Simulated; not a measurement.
# Cu_Al in AlN (P6_3mc), charge 0, part 2 of 3

How does the lattice of AlN (P6_3mc) respond to Cu_Al at charge 0, and which states lie at the filling edge? The model is a cell of 72 host atoms with 1 Al taken out and 1 Cu put in.

Plane-wave PAW DFT, r2SCAN; relaxation and single points of a defect supercell.

So far. Step 2 (Relaxing the atoms, r2SCAN): After 60 cycles the residual stands at 0.020, against 1.1 at cycle 31 and a least value of 0.011. The cap of 60 cycles in the input ended the loop.

### 3. Relaxing the atoms

Level of this step: plane-wave PAW DFT, r2SCAN; relaxation of all atoms of a defect supercell; PAW set soft_1.

Random displacements of about 0.05 Å break the site symmetry at the start, so that the relaxation can reach a distorted minimum if there is one. Forces are taken at one point at (¼, ¼, ¼).

The mend: a small smearing, so that levels that cross can share an electron.

q0.relax_smeared/input.yaml reads:

```yaml
crystal:
  lattice:
    - [9.31956554, 9.0e-08, 0.0]
    - [-4.65978284, 8.07098046, 0.0]
    - [0.0, 0.0, 9.95647772]
  atoms:
    - { symbol: Al, position: [0.22222222, 0.11111111, 0.24960167] }
    - { symbol: Al, position: [0.11111111, 0.22222222, 0.49960167] }
    - { symbol: "N", position: [0.22222222, 0.11111111, 0.44039833] }
    - { symbol: "N", position: [0.11111111, 0.22222222, 0.19039833] }
    - { symbol: Al, position: [0.22222222, 0.11111111, 0.74960167] }
    - { symbol: Al, position: [0.11111111, 0.22222222, 0.99960167] }
    - { symbol: "N", position: [0.22222222, 0.11111111, 0.94039833] }
    - { symbol: "N", position: [0.11111111, 0.22222222, 0.69039833] }
    - { symbol: Al, position: [0.22222222, 0.44444444, 0.24960167] }
    - { symbol: Al, position: [0.11111111, 0.55555556, 0.49960167] }
    - { symbol: "N", position: [0.22222222, 0.44444444, 0.44039833] }
    - { symbol: "N", position: [0.11111111, 0.55555556, 0.19039833] }
    - { symbol: Al, position: [0.22222222, 0.44444444, 0.74960167] }
    - { symbol: Al, position: [0.11111111, 0.55555556, 0.99960167] }
    - { symbol: "N", position: [0.22222222, 0.44444444, 0.94039833] }
    - { symbol: "N", position: [0.11111111, 0.55555556, 0.69039833] }
    - { symbol: Al, position: [0.22222222, 0.77777778, 0.24960167] }
    - { symbol: Al, position: [0.11111111, 0.88888889, 0.49960167] }
    - { symbol: "N", position: [0.22222222, 0.77777778, 0.44039833] }
    - { symbol: "N", position: [0.11111111, 0.88888889, 0.19039833] }
    - { symbol: Al, position: [0.22222222, 0.77777778, 0.74960167] }
    - { symbol: Al, position: [0.11111111, 0.88888889, 0.99960167] }
    - { symbol: "N", position: [0.22222222, 0.77777778, 0.94039833] }
    - { symbol: "N", position: [0.11111111, 0.88888889, 0.69039833] }
    - { symbol: Al, position: [0.55555556, 0.11111111, 0.24960167] }
    - { symbol: Al, position: [0.44444444, 0.22222222, 0.49960167] }
    - { symbol: "N", position: [0.55555556, 0.11111111, 0.44039833] }
    - { symbol: "N", position: [0.44444444, 0.22222222, 0.19039833] }
    - { symbol: Al, position: [0.55555556, 0.11111111, 0.74960167] }
    - { symbol: Al, position: [0.44444444, 0.22222222, 0.99960167] }
    - { symbol: "N", position: [0.55555556, 0.11111111, 0.94039833] }
    - { symbol: "N", position: [0.44444444, 0.22222222, 0.69039833] }
    - { symbol: Al, position: [0.55555556, 0.44444444, 0.24960167] }
    - { symbol: Cu, position: [0.44444444, 0.55555556, 0.49960167] }
    - { symbol: "N", position: [0.55555556, 0.44444444, 0.44039833] }
    - { symbol: "N", position: [0.44444444, 0.55555556, 0.19039833] }
    - { symbol: Al, position: [0.55555556, 0.44444444, 0.74960167] }
    - { symbol: Al, position: [0.44444444, 0.55555556, 0.99960167] }
    - { symbol: "N", position: [0.55555556, 0.44444444, 0.94039833] }
    - { symbol: "N", position: [0.44444444, 0.55555556, 0.69039833] }
    - { symbol: Al, position: [0.55555556, 0.77777778, 0.24960167] }
    - { symbol: Al, position: [0.44444444, 0.88888889, 0.49960167] }
    - { symbol: "N", position: [0.55555556, 0.77777778, 0.44039833] }
    - { symbol: "N", position: [0.44444444, 0.88888889, 0.19039833] }
    - { symbol: Al, position: [0.55555556, 0.77777778, 0.74960167] }
    - { symbol: Al, position: [0.44444444, 0.88888889, 0.99960167] }
    - { symbol: "N", position: [0.55555556, 0.77777778, 0.94039833] }
    - { symbol: "N", position: [0.44444444, 0.88888889, 0.69039833] }
    - { symbol: Al, position: [0.88888889, 0.11111111, 0.24960167] }
    - { symbol: Al, position: [0.77777778, 0.22222222, 0.49960167] }
    - { symbol: "N", position: [0.88888889, 0.11111111, 0.44039833] }
    - { symbol: "N", position: [0.77777778, 0.22222222, 0.19039833] }
    - { symbol: Al, position: [0.88888889, 0.11111111, 0.74960167] }
    - { symbol: Al, position: [0.77777778, 0.22222222, 0.99960167] }
    - { symbol: "N", position: [0.88888889, 0.11111111, 0.94039833] }
    - { symbol: "N", position: [0.77777778, 0.22222222, 0.69039833] }
    - { symbol: Al, position: [0.88888889, 0.44444444, 0.24960167] }
    - { symbol: Al, position: [0.77777778, 0.55555556, 0.49960167] }
    - { symbol: "N", position: [0.88888889, 0.44444444, 0.44039833] }
    - { symbol: "N", position: [0.77777778, 0.55555556, 0.19039833] }
    - { symbol: Al, position: [0.88888889, 0.44444444, 0.74960167] }
    - { symbol: Al, position: [0.77777778, 0.55555556, 0.99960167] }
    - { symbol: "N", position: [0.88888889, 0.44444444, 0.94039833] }
    - { symbol: "N", position: [0.77777778, 0.55555556, 0.69039833] }
    - { symbol: Al, position: [0.88888889, 0.77777778, 0.24960167] }
    - { symbol: Al, position: [0.77777778, 0.88888889, 0.49960167] }
    - { symbol: "N", position: [0.88888889, 0.77777778, 0.44039833] }
    - { symbol: "N", position: [0.77777778, 0.88888889, 0.19039833] }
    - { symbol: Al, position: [0.88888889, 0.77777778, 0.74960167] }
    - { symbol: Al, position: [0.77777778, 0.88888889, 0.99960167] }
    - { symbol: "N", position: [0.88888889, 0.77777778, 0.94039833] }
    - { symbol: "N", position: [0.77777778, 0.88888889, 0.69039833] }
  host:
    repeats: [3, 3, 2]
    atoms:
      - { symbol: Al, position: [0.66666667, 0.33333333, 0.49920333] }
      - { symbol: Al, position: [0.33333333, 0.66666667, 0.99920333] }
      - { symbol: "N", position: [0.66666667, 0.33333333, 0.88079667] }
      - { symbol: "N", position: [0.33333333, 0.66666667, 0.38079667] }
basis:
  ecutwfc: 500
  xc_grid: 2
hamiltonian:
  xc: r2scan
  pseudopotentials: { kind: paw, paw: { folder: soft_1 } }
kpoints:
  mp_grid: { grid: [1, 1, 1], shift: [0.25, 0.25, 0.25] }
scf:
  occupations: { method: fermi_dirac, width: 0.01 }
  max_iter: 60
output:
  forces: true
  charged_corrections:
    epsilon: [4.49, 4.49, 4.72]
    static_epsilon: [8.15, 8.15, 9.65]
    defect_position: [0.444444, 0.555556, 0.499602]
relax:
  f_tol: 0.02
  max_steps: 80
  random_displacement: { amplitude: 0.05, seed: 9280 }
checkpoint:
  write: "../q0.relax_smeared.run"
  compress: false
  write_wavefunctions: true
  write_every: 100000
```

Started as:

```
$ dft run input.yaml --threads 4 --pin off --max-ram 15073MiB --backend cpu --events-out ev --progress --plain --runs-dir out
```

Numbers of over 12 decimals in the logs are rounded to 6 here.

The log of the run:

```text
[...]
Crystal: 72 atoms, lattice volume = 748.907 Å³
Basis set: ecut = 500 eV, 18913 PW (Γ), exchange–correlation on 144×144×150 points (8 copies of the dense FFT grid, shifted against one another)
Bands: 224, of which v1, the nominal top of the filled ones, is band 152 counted from 1 (151 counted from 0)
Symmetry: 1 space group operations
k-points: 1
[...]
SCF iter   1: F=—  HF=-39543.308156 eV  |F-HF|=—  |Δ(HF+E_count)|=         —  Δρ=1.34e-1  dr2=1.64e2  dr2_τ=1.87e1  ethr=3.10e-3  ⟨swp⟩=6.0  Hψ=856  notcnv=0  defer=53
[...]
SCF iter  18: F=-39508.127326 eV  HF=-39508.127331 eV  |F-HF|=4.94e-6  |Δ(HF+E_count)|=   7.49e-7  Δρ=3.52e-5  dr2=5.95e-6  dr2_τ=2.27e-7  ethr=3.29e-9  ⟨swp⟩=3.0  Hψ=533  notcnv=0
SCF 1 converged in 18 iterations: F = -39508.127326 eV  dr2 = 5.95e-6
[...]
relax step   1: F+E_penalty+E_count = -39508.12732619 eV  Δ(F+E_penalty+E_count) = +0.000e0 eV  max|allowed force component| = 2.938e0 eV/Å  Δτ_max = 0.0000 Å  (18 SCF iters, dr2 threshold 1.00e-5 eV, accepted)
[... the SCF cycles and remarks between the steps are left out from here to the last step ...]
relax step   2: F+E_penalty+E_count = -39509.74978616 eV  Δ(F+E_penalty+E_count) = -1.622e0 eV  max|allowed force component| = 1.580e0 eV/Å  Δτ_max = 0.0569 Å  (12 SCF iters, dr2 threshold 1.00e-4 eV, accepted)
relax step   3: F+E_penalty+E_count = -39509.93893651 eV  Δ(F+E_penalty+E_count) = -1.892e-1 eV  max|allowed force component| = 1.348e0 eV/Å  Δτ_max = 0.2000 Å  (12 SCF iters, dr2 threshold 1.00e-4 eV, accepted)
relax step   4: F+E_penalty+E_count = -39510.39380829 eV  Δ(F+E_penalty+E_count) = -4.549e-1 eV  max|allowed force component| = 2.349e-1 eV/Å  Δτ_max = 0.1682 Å  (13 SCF iters, dr2 threshold 1.00e-4 eV, accepted)
relax step   5: F+E_penalty+E_count = -39510.41199566 eV  Δ(F+E_penalty+E_count) = -1.819e-2 eV  max|allowed force component| = 1.351e-1 eV/Å  Δτ_max = 0.0588 Å  (12 SCF iters, dr2 threshold 3.45e-6 eV, accepted)
relax step   6: F+E_penalty+E_count = -39510.41866816 eV  Δ(F+E_penalty+E_count) = -6.673e-3 eV  max|allowed force component| = 8.125e-2 eV/Å  Δτ_max = 0.0165 Å  (11 SCF iters, dr2 threshold 1.14e-6 eV, accepted)
relax step   7: F+E_penalty+E_count = -39510.42235752 eV  Δ(F+E_penalty+E_count) = -3.689e-3 eV  max|allowed force component| = 6.176e-2 eV/Å  Δτ_max = 0.0181 Å  (11 SCF iters, dr2 threshold 2.18e-6 eV, accepted)
relax step   8: F+E_penalty+E_count = -39510.42095533 eV  Δ(F+E_penalty+E_count) = +1.402e-3 eV  max|allowed force component| = 1.159e-1 eV/Å  Δτ_max = 0.0462 Å  (11 SCF iters, dr2 threshold 1.38e-6 eV, rejected (line search))
SCF iter   1: F=—  HF=-39510.407644 eV  |F-HF|=—  |Δ(HF+E_count)|=         —  Δρ=2.08e-3  dr2=1.94e-2  dr2_τ=3.63e-2  ethr=1.18e-4  ⟨swp⟩=5.0  Hψ=562  notcnv=0  defer=45
[...]
SCF iter  11: F=-39510.424211 eV  HF=-39510.424211 eV  |F-HF|=7.43e-8  |Δ(HF+E_count)|=   5.64e-8  Δρ=4.53e-6  dr2=9.62e-8  dr2_τ=4.34e-9  ethr=3.29e-11  ⟨swp⟩=4.0  Hψ=534  notcnv=0
SCF 9 converged in 11 iterations: F = -39510.424211 eV  dr2 = 9.62e-8
relax step   9: F+E_penalty+E_count = -39510.42421077 eV  Δ(F+E_penalty+E_count) = -1.853e-3 eV  max|allowed force component| = 1.954e-2 eV/Å  Δτ_max = 0.0225 Å  (11 SCF iters, accepted)
NSCF: frozen V_eff on 1 k-points
the band table was solved once a step of the walk had ended and its energy, with any forces and stress, was formed, with the checks that follow a solve (1057 applications of the Hamiltonian). They found nothing against the state; [...]
iter 1 solved again at ethr=3.13e-11 eV; its pass at ethr=3.10e-3 eV (dr2=9.50e-8 eV) is discarded
[...]
SCF iter   4: F=-39510.424211 eV  HF=-39510.424211 eV  |F-HF|=2.60e-9  |Δ(HF+E_count)|=   9.20e-9  Δρ=8.19e-7  dr2=3.60e-9  dr2_τ=1.76e-10  ethr=3.13e-11  ⟨swp⟩=2.0  Hψ=514  notcnv=0
SCF 10 converged in 4 iterations: F = -39510.424211 eV  dr2 = 3.60e-9
[...]
SCF converged after 4 iterations
Free energy (F): -39510.424211 eV
[...]
Internal energy: -39510.408418 eV  (E = F + TS)
E sigma→0 (E₀):  -39510.416314 eV
Entropy (-TS):   -0.015793 eV (-0.219 meV/atom)
Fermi energy:    7.760824 eV
[...]
--- Forces (eV/Å), atoms counted from 1 ---
  atom   1  Al    -0.00013962    -0.00169310     0.00389498
  atom   2  Al    -0.00363582    -0.00332558     0.00582211
  [... 6 atoms left out ...]
  atom   9  Al     0.00485432     0.01158977    -0.00102476
  [... 1 atom left out ...]
  atom  11  N     -0.00803684    -0.00621249    -0.00584082
  [... 1 atom left out ...]
  atom  13  Al     0.00062727    -0.00404440     0.00462930
  [... 20 atoms left out ...]
  atom  34  Cu     0.00532401    -0.00115219     0.00677820
  atom  35  N     -0.00761796     0.00538535     0.00083239
  [... 1 atom left out ...]
  atom  37  Al    -0.00551909    -0.00105673     0.00788162
  [... 2 atoms left out ...]
  atom  40  N     -0.00072314     0.00016578    -0.00374746
  atom  41  Al    -0.00245302    -0.00466779     0.00845665
  [... 1 atom left out ...]
  atom  43  N     -0.00077089     0.01449918    -0.00783238
  [... 1 atom left out ...]
  atom  45  Al     0.00092995    -0.00172412    -0.00195157
  [... 27 atoms left out ...]
  max |Σ_I F_I| component: 1.20e-2 eV/Å
--- Band table (eV) ---
[...]
--- Relaxed structure (9 steps of the walk, 8 accepted, 0 SCFs on fresh bases) ---
  F+E_penalty+E_count = -39510.42421077 eV   max|allowed force component| = 1.954e-2 eV/Å
  atoms:
    - { symbol: Al, position: [0.222378, 0.109713, 0.249390] }
    - { symbol: Al, position: [0.108605, 0.216765, 0.501203] }
    [... 6 atoms left out ...]
    - { symbol: Al, position: [0.222289, 0.441367, 0.250088] }
    [... 1 atom left out ...]
    - { symbol: N, position: [0.209059, 0.432345, 0.441310] }
    [... 1 atom left out ...]
    - { symbol: Al, position: [0.217906, 0.443024, 0.749701] }
    [... 20 atoms left out ...]
    - { symbol: Cu, position: [0.438580, 0.560749, 0.495906] }
    - { symbol: N, position: [0.559003, 0.440231, 0.434783] }
    [... 1 atom left out ...]
    - { symbol: Al, position: [0.554092, 0.445385, 0.746321] }
    [... 2 atoms left out ...]
    - { symbol: N, position: [0.440299, 0.559413, 0.695978] }
    - { symbol: Al, position: [0.557995, 0.777042, 0.250114] }
    [... 1 atom left out ...]
    - { symbol: N, position: [0.567013, 0.790215, 0.441561] }
    [... 1 atom left out ...]
    - { symbol: Al, position: [0.556515, 0.781673, 0.749808] }
    [... 27 atoms left out ...]
```

It took 2.7 min on 4 threads of Intel Xeon Platinum 8375C at 2.90GHz (Ice Lake), shared host; peak memory 1.8 GiB; 10 min of CPU time.

Step by step:

```tsv
step	energy less that of the first step (eV)	largest force component (eV/Å)
1	0.0000	2.9381
2	-1.6225	1.5799
3	-1.8116	1.3476
4	-2.2665	0.2349
5	-2.2847	0.1351
6	-2.2913	0.0812
7	-2.2950	0.0618
8	-2.2936	0.1159
9	-2.2969	0.0195
```

Relaxation step 8 was tried and not accepted.

The atoms that moved most (Å, from the sites as typed, ahead of the random displacement, the mean shift of all atoms taken out):

```tsv
atom	dx	dy	dz	length
N11	-0.065	-0.095	0.009	0.116
N43	0.050	0.103	0.011	0.115
Cu34	-0.078	0.045	-0.037	0.097
N40	-0.056	0.034	0.055	0.085
N35	0.053	-0.031	-0.056	0.083
Al66	0.038	0.018	0.017	0.046
Al2	0.003	-0.041	0.016	0.044
Al37	-0.017	0.010	-0.033	0.039
```

The largest force component ends at 0.0195 eV/Å, within the tolerance of 0.02 eV/Å. The energy fell by 2.30 eV, counted from the randomly displaced start.

Neighbours of Cu34 at the end:

```tsv
atom	distance (Å)
N43	1.934
N11	1.935
N40	1.992
N35	2.038
Al41	3.008
Al9	3.008
Al42	3.032
Al10	3.033
N36	3.045
Al13	3.092
```

(Continued in part 3 of 3.)

[Logs are printed without paths, hosts, clocks, repeated set-up lines and the standing remarks that a program may print on its own settings, such as how far it seeks lower states.]

[Hosts, paths, dates, database ids (printed as entryN), source tags and the programs' standing remarks are cut or masked in the printed files.]

[A defect's name tells the site on which it was built; relaxed atoms can leave that site.]

[For some hosts the program warned that the k-mesh of the response run may be too coarse for force constants and the static dielectric constant; such warnings are not shown here.]
